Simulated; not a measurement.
**Charge state −1 of Se_Zn in ZnSe (F-43m)**

How does the lattice of ZnSe (F-43m) respond to Se_Zn at charge −1, and which states lie at the filling edge? The model is a cell of 54 host atoms with 1 Zn taken out and 1 Se put in.

Method: plane-wave PAW DFT, r2SCAN; relaxation and single points of a defect supercell at fixed charge in a uniform background.

### Step 1. Starting point

The cell holds 54 atoms: 26 Zn and 28 Se. Its edges and angles: a = 12.017 Å, b = 12.017 Å, c = 12.017 Å, α = 60.0°, β = 60.0°, γ = 60.0°. It derives from ZnSe (space group F-43m). Nearest the centre at fractional (0.333, 0.667, 0.667): Se35 at 0.00 Å, Se30 at 2.45 Å, Se34 at 2.45 Å, Se36 at 2.45 Å, Se18 at 2.45 Å, Zn53 at 4.01 Å, Zn51 at 4.01 Å, Zn47 at 4.01 Å. The cell carries charge −1.

Structure file:

```xyz
54
Lattice="0.0000 8.4973 8.4973 8.4973 0.0000 8.4973 8.4973 8.4973 0.0000" Properties=species:S:1:pos:R:3 pbc="T T T"
Zn    0.0000    0.0000    0.0000
Se    1.4162    1.4162    1.4162
Zn    2.8324    2.8324    0.0000
Se    4.2487    4.2487    1.4162
Zn    5.6649    5.6649    0.0000
Se    7.0811    7.0811    1.4162
Zn    2.8324    0.0000    2.8324
Se    4.2487    1.4162    4.2487
Zn    5.6649    2.8324    2.8324
Se    7.0811    4.2487    4.2487
Zn    8.4973    5.6649    2.8324
Se    9.9135    7.0811    4.2487
Zn    5.6649    0.0000    5.6649
Se    7.0811    1.4162    7.0811
Zn    8.4973    2.8324    5.6649
Se    9.9135    4.2487    7.0811
Zn   11.3298    5.6649    5.6649
Se   12.7460    7.0811    7.0811
Zn    0.0000    2.8324    2.8324
Se    1.4162    4.2487    4.2487
Zn    2.8324    5.6649    2.8324
Se    4.2487    7.0811    4.2487
Zn    5.6649    8.4973    2.8324
Se    7.0811    9.9135    4.2487
Zn    2.8324    2.8324    5.6649
Se    4.2487    4.2487    7.0811
Zn    5.6649    5.6649    5.6649
Se    7.0811    7.0811    7.0811
Zn    8.4973    8.4973    5.6649
Se    9.9135    9.9135    7.0811
Zn    5.6649    2.8324    8.4973
Se    7.0811    4.2487    9.9135
Zn    8.4973    5.6649    8.4973
Se    9.9135    7.0811    9.9135
Se   11.3298    8.4973    8.4973
Se   12.7460    9.9135    9.9135
Zn    0.0000    5.6649    5.6649
Se    1.4162    7.0811    7.0811
Zn    2.8324    8.4973    5.6649
Se    4.2487    9.9135    7.0811
Zn    5.6649   11.3298    5.6649
Se    7.0811   12.7460    7.0811
Zn    2.8324    5.6649    8.4973
Se    4.2487    7.0811    9.9135
Zn    5.6649    8.4973    8.4973
Se    7.0811    9.9135    9.9135
Zn    8.4973   11.3298    8.4973
Se    9.9135   12.7460    9.9135
Zn    5.6649    5.6649   11.3298
Se    7.0811    7.0811   12.7460
Zn    8.4973    8.4973   11.3298
Se    9.9135    9.9135   12.7460
Zn   11.3298   11.3298   11.3298
Se   12.7460   12.7460   12.7460
```

The host's dielectric constants go in as inputs: 7.48 for the electrons alone, 10.54 with the ions, computed on the host (DFPT, PBEsol, on the r2SCAN cell), and a cell off the functional's own equilibrium shifts the ionic part.

The cell's shortest repeat is 12.0 Å.

The total moment is held at 1 μB.

### Step 2. Geometry, r2SCAN

Each atom starts 0.05 Å or so off its site in a random direction: a symmetric start keeps its symmetry, and would miss off-centre moves and Jahn–Teller distortions. Forces are taken at one point at (¼, ¼, ¼). The cell holds 1 electron more than the neutral one, with a uniform background that keeps it neutral on the whole. The electron count is odd, so at least one spin is unpaired; this run locks the moment at 1 μB.

qm1_M1.relax/input.yaml

```yaml
crystal:
  lattice:
    - [0.0, 2.8324425, 2.8324425]
    - [2.8324425, 0.0, 2.8324425]
    - [2.8324425, 2.8324425, 0.0]
  atoms:
    - { symbol: Zn, position: [0.0, 0.0, 0.0] }
    - { symbol: Se, position: [0.25, 0.25, 0.25] }
  supercell: [3, 3, 3]
  defects: [{ substitution: { at: 34, symbol: Se } }]
total_charge: -1
basis:
  ecutwfc: 500
  xc_grid: 2
hamiltonian:
  xc: r2scan
  pseudopotentials: { kind: paw, paw: { folder: soft_1 } }
kpoints:
  mp_grid: { grid: [1, 1, 1], shift: [0.25, 0.25, 0.25] }
magnetization:
  spin_polarized: true
  initial_magnetization: 1
  spin_locking: { lock_magnetization: hard }
scf:
  occupations: { method: fixed }
  max_iter: 80
output:
  forces: true
  charged_corrections: { epsilon: 7.48, static_epsilon: 10.54 }
relax:
  f_tol: 0.02
  max_steps: 80
  random_displacement: { amplitude: 0.05, seed: 5045 }
checkpoint:
  write: "../qm1_M1.relax.run"
  compress: false
  write_wavefunctions: true
  write_every: 100000
```

Launch:

```console
$ dft run input.yaml --threads 32 --pin off --max-ram 56524MiB --backend cuda --events-out ev --progress --plain --runs-dir out --max-vram 78GiB
```

Log:

```text
[... repeated set-up lines and file paths are left out, and long positions are rounded to six places ...]
Warning: This run holds its total moment fixed (magnetization.spin_locking.lock_magnetization: hard) and mixes its density by anderson or broyden (scf.mixing.algorithm, typed or taken by auto). Slabs  [...]
Engine: dft, aarch64-unknown-linux-gnu
[...]
Pseudopotential: Zn, paw, valence charge 12, recommended cutoff 500 eV (meta_gga), soft_1/Zn.paw
Pseudopotential: Se, paw, valence charge 16, recommended cutoff 500 eV (meta_gga), soft_1/Se.paw
Functional definition: r2SCAN
[...]
Crystal: 54 atoms, lattice volume = 1227.092 Å³
Basis set: ecut = 500 eV, 30923 PW (Γ), exchange–correlation on 180×180×180 points (8 copies of the dense FFT grid, shifted against one another)
Bands: 458, of which v1, the nominal top of the filled ones, is band 381 counted from 1 (380 counted from 0)
[...]
k-points: 1
[...]
SCF 6 converged in 9 iterations: F = -239887.193211 eV  dr2 = 6.10e-6
[...]
relax step   7: F+E_penalty+E_count = -239887.38949486 eV  Δ(F+E_penalty+E_count) = -1.963e-1 eV  max|allowed force component| = 3.952e-1 eV/Å  Δτ_max = 0.1953 Å  (8 SCF iters, dr2 threshold 5.63e-5 e [...]
[... the SCF cycles and remarks between the steps are left out from here to the last step ...]
relax step  10: F+E_penalty+E_count = -239887.59289806 eV  Δ(F+E_penalty+E_count) = -1.311e-2 eV  max|allowed force component| = 8.246e-2 eV/Å  Δτ_max = 0.0430 Å  (6 SCF iters, dr2 threshold 2.08e-5 e [...]
[...]
SCF 12 converged in 12 iterations: F = -239887.599443 eV  dr2 = 4.16e-8
[...]
relax step  13: F+E_penalty+E_count = -239887.59820512 eV  Δ(F+E_penalty+E_count) = +1.238e-3 eV  max|allowed force component| = 1.085e-1 eV/Å  Δτ_max = 0.0634 Å  (10 SCF iters, dr2 threshold 4.46e-7  [...]
[...]
SCF 15 converged in 2 iterations: F = -239887.601025 eV  dr2 = 3.89e-9
[...]
--- Relaxed structure (14 steps of the walk, 12 accepted, 0 SCFs on fresh bases) ---
[...]
```

Run time: 24 s. Hardware: 1 × NVIDIA GB200 with 32 threads of Arm Neoverse V2, shared host; peak memory 3.2 GiB; 74 s of CPU time.

Step by step:

| step | energy less that of the first step (eV) | largest force component (eV/Å) |
| --- | --- | --- |
| 1 | 0.0000 | 1.9014 |
| 2 | -1.7313 | 1.3900 |
| 3 | -2.7169 | 2.1150 |
| 4 | -3.1494 | 1.2083 |
| 5 | -3.4020 | 0.5051 |
| 6 | -3.6094 | 0.5674 |
| 7 | -3.8056 | 0.3952 |
| 8 | -3.9594 | 0.3418 |
| 9 | -3.9959 | 0.2219 |
| 10 | -4.0090 | 0.0825 |
| 11 | -4.0063 | 0.1629 |
| 12 | -4.0156 | 0.0568 |
| 13 | -4.0144 | 0.1085 |
| 14 | -4.0172 | 0.0098 |

Relaxation steps 11, 13 were tried and not accepted.

The atoms that moved most (Å, from the sites as typed, ahead of the random displacement, the mean shift of all atoms taken out):

| atom | dx | dy | dz | length |
| --- | --- | --- | --- | --- |
| Se35 | 0.116 | 0.150 | -1.163 | 1.178 |
| Se30 | -0.346 | 0.375 | -0.150 | 0.532 |
| Se18 | 0.353 | -0.317 | -0.132 | 0.493 |
| Zn47 | -0.110 | 0.097 | 0.175 | 0.228 |
| Zn5 | 0.093 | -0.103 | 0.165 | 0.215 |
| Se36 | -0.102 | -0.099 | -0.096 | 0.172 |
| Zn33 | 0.059 | 0.057 | 0.114 | 0.140 |
| Zn11 | 0.039 | 0.041 | 0.118 | 0.131 |

The largest force component ends at 0.0098 eV/Å, within the tolerance of 0.02 eV/Å. The energy fell by 4.02 eV, counted from the randomly displaced start.

Neighbours of Se35 at the end:

| atom | distance (Å) |
| --- | --- |
| Se30 | 2.527 |
| Se18 | 2.536 |
| Se36 | 2.993 |
| Zn25 | 3.216 |
| Zn13 | 3.254 |
| Se34 | 3.302 |
| Zn29 | 3.456 |
| Zn17 | 3.472 |

### Step 3. Single point on the relaxed structure

The relaxed structure is kept and the sampling changed to a 2×2×2 shifted mesh. This run also reports how far each state near the gap is spread, and the spin density at the nuclei.

The sampling is now a 2×2×2 shifted mesh.

qm1_M1.point/input.yaml

```yaml
crystal:
  checkpoint: "../qm1_M1.relax.run"
  host: checkpoint
total_charge: -1
basis:
  ecutwfc: 500
  xc_grid: 2
hamiltonian:
  xc: r2scan
  pseudopotentials: { kind: paw, paw: { folder: soft_1 } }
kpoints:
  mp_grid: { grid: [2, 2, 2], shift: [0.5, 0.5, 0.5] }
magnetization:
  spin_polarized: true
  initial_magnetization: 1
  spin_locking: { lock_magnetization: hard }
scf:
  occupations: { method: fermi_dirac, width: 0.01 }
  max_iter: 80
output:
  forces: true
  eigenvalues: true
  charged_corrections:
    epsilon: 7.48
    static_epsilon: 10.54
    defect_position: [0.333333, 0.666667, 0.666667]
  eigenstates: { localisation: true }
  populations: true
  efg: {}
checkpoint:
  read: "../qm1_M1.relax.run"
  write: "../qm1_M1.point.run"
  compress: false
  write_wavefunctions: false
  write_every: 100000
```

Log:

```text
[...]
crystal.checkpoint: the structure is that of <dir>, a `relax` run, at its step 14: its result, under r2scan at a charge of -1 e; 54 atoms read, 0 with a starting moment; crystal.structure_sha256 for t [...]
[...]
Crystal: 54 atoms, lattice volume = 1227.092 Å³
Basis set: ecut = 500 eV, 30923 PW (Γ), exchange–correlation on 180×180×180 points (8 copies of the dense FFT grid, shifted against one another)
Bands: 458, of which v1, the nominal top of the filled ones, is band 381 counted from 1 (380 counted from 0)
[...]
k-points: 4 of 8 (time reversal used)
[...]
SCF iter   1: F=—  HF=-239890.080521 eV  |F-HF|=—  |Δ(HF+E_count)|=         —  Δρ=1.15e-3 (↑1.09e-3 ↓1.15e-3)  dr2=7.44e-2  dr2_τ=3.52e-4  dr2_m=9.67e-4  M=1.000 μB ∫|m|=1.133 μB  β_m=1.20  ethr=9.24e [...]
[...]
SCF 1 converged in 13 iterations: F = -239890.075787 eV  dr2 = 1.43e-8
[...]
SCF converged after 13 iterations
[...]
--- Löwdin populations: 54 sites ---
[...]
spilling = 0.006568 (of n_electrons = 761.000000)
[...]
```

The job ended after 13 s (1 × NVIDIA GB200 with 32 threads; peak memory 3.8 GiB).

Under r2SCAN at a 2×2×2 shifted mesh the largest force component on this structure is 0.22 eV/Å, so it isn't at rest in these settings.

States next to the filling edge at the first k-point, on the run's own zero (eigenstates.tsv). The participation number counts the atoms that a state is spread over, of 54; bands count from 0.

| spin | band | energy (eV) | occupation | participation | largest share on | share |
| --- | --- | --- | --- | --- | --- | --- |
| down | 374 | 5.783 | 1.00 | 26.3 | Se34 | 0.10 |
| down | 375 | 5.789 | 1.00 | 33.8 | Se34 | 0.07 |
| down | 376 | 6.054 | 1.00 | 20.6 | Se18 | 0.12 |
| down | 377 | 6.161 | 1.00 | 38.3 | Se34 | 0.04 |
| down | 378 | 6.349 | 1.00 | 16.6 | Se18 | 0.12 |
| down | 379 | 6.844 | 1.00 | 3.4 | Se35 | 0.52 |
| down | 380 | 7.753 | 0.00 | 3.5 | Se35 | 0.50 |
| down | 381 | 8.745 | 0.00 | 50.3 | Zn7 | 0.03 |
| down | 382 | 9.410 | 0.00 | 42.7 | Zn43 | 0.04 |
| down | 383 | 9.628 | 0.00 | 32.7 | Zn37 | 0.10 |
| down | 384 | 9.733 | 0.00 | 37.5 | Zn5 | 0.05 |
| up | 375 | 5.779 | 1.00 | 33.9 | Se34 | 0.07 |
| up | 376 | 5.995 | 1.00 | 24.2 | Se18 | 0.11 |
| up | 377 | 6.154 | 1.00 | 38.1 | Se34 | 0.04 |
| up | 378 | 6.318 | 1.00 | 18.1 | Se30 | 0.12 |
| up | 379 | 6.672 | 1.00 | 3.8 | Se35 | 0.46 |
| up | 380 | 6.813 | 1.00 | 4.3 | Se35 | 0.41 |
| up | 381 | 8.732 | 0.00 | 50.1 | Zn7 | 0.03 |
| up | 382 | 9.403 | 0.00 | 42.9 | Zn1 | 0.04 |
| up | 383 | 9.618 | 0.00 | 33.0 | Zn37 | 0.09 |
| up | 384 | 9.720 | 0.00 | 37.5 | Zn5 | 0.05 |
| up | 385 | 9.784 | 0.00 | 38.2 | Zn41 | 0.06 |

Under r2SCAN at the first k-point of a 2×2×2 shifted mesh, the highest filled state is spin down, spread over 3 of 54 atoms, and the lowest empty one, 0.91 eV above it, is spin down, spread over 4 of 54 atoms.

The largest moments in the atoms' spheres: Se35 0.38, Se36 0.11, Se30 0.01, Se18 0.01, Se24 0.01, Se42 0.01 μB.

Contact couplings A = (2/3) μ0 ge μB gN μN ρs / (2S h), for each element's most abundant magnetic isotope:

| atom | isotope | distance from the centre (Å) | contact spin density (e/Å³) | A (MHz) |
| --- | --- | --- | --- | --- |
| Se36 | 77Se | 2.28 | 4.19 | 531.2 |
| Se12 | 77Se | 4.58 | 0.305 | 38.7 |
| Se18 | 77Se | 2.92 | 0.272 | 34.5 |
| Se30 | 77Se | 2.96 | 0.260 | 33.0 |
| Se24 | 77Se | 6.08 | 0.251 | 31.8 |
| Se54 | 77Se | 6.08 | 0.235 | 29.8 |
| Se34 | 77Se | 2.37 | 0.150 | 19.1 |
| Se35 | 77Se | 1.17 | -0.129 | -16.3 |
| Se42 | 77Se | 6.17 | 0.116 | 14.7 |
| Zn23 | 67Zn | 3.90 | 0.269 | 11.2 |

From the caveats of place-levels on the r2SCAN run of this state at a 2×2×2 shifted mesh, each cut to its opening words:

- charge −1 (1 μB): its alignment with the host at atomic sites is doubtful: the mean over the far sites moves by +0.0831 eV from their farther parts to their nearer, more than [...]
- charge −1 (1 μB): flagged: stability check not made

### Step 4. What came out

- charge: −1
- total moment: 1.00 μB, locked in the input
- energy gained in the first finished relaxation of this state as set up: 4.02 eV, from the randomly displaced start
- largest displacement from the ideal sites: 1.18 Å
- neighbours of Se35: Se 2.53, Se 2.54, Se 2.99, Zn 3.22, Zn 3.25, Se 3.30 Å
- correction by place-levels, image charge and alignment (r2SCAN): 0.13 eV
- move of Se35 off its site: 1.18 Å
- highest filled state at the first k-point: spin down, spread over 3 of 54 atoms
- lowest empty state at the first k-point: 0.91 eV above it, spin down, spread over 4 of 54 atoms
- largest moment in an atom's sphere: 0.38 μB on Se35

At charge −1 the cell relaxes by 4.02 eV from its start (a figure that depends in part on that start) in its first finished relaxation; after the last one (r2SCAN) atoms stand up to 1.18 Å from the ideal sites; at the first k-point the highest filled state is spread over 3 of 54 atoms and the lowest empty one lies 0.91 eV above it. place-levels (r2SCAN) holds charge −1 at 1 μB, and puts (0/−1) at 1.54 eV and (−1/−2) at 1.57 eV above the valence top, with a gap of 1.86 eV. The energy fell by 4.017 eV from the randomly displaced start; against the sites as typed, Se35 ends farthest off, by 1.18 Å, once the mean shift is taken out. Se35 ends 1.17 Å from where it was put, so the defect's name tells the start alone. Against a neutral run at the same places, place-levels reads the difference in charge as narrow (1.49 Å where it is widest against the cell, wide from 1.70 Å); the carrier so read can be that of either run. Limits: r2SCAN makes the gap too small and tends to spread out bound carriers; force components of up to 0.22 eV/Å remain in a run at the final settings.

[Logs are printed without paths, hosts, clocks, repeated set-up lines and the standing remarks that a program may print on its own settings, such as how far it seeks lower states.]

[Hosts, paths, dates, database ids (printed as entryN), source tags and the programs' standing remarks are cut or masked in the printed files.]

[A defect's name tells the site on which it was built; relaxed atoms can leave that site.]

[For some hosts the program warned that the k-mesh of the response run may be too coarse for force constants and the static dielectric constant; such warnings are not shown here.]
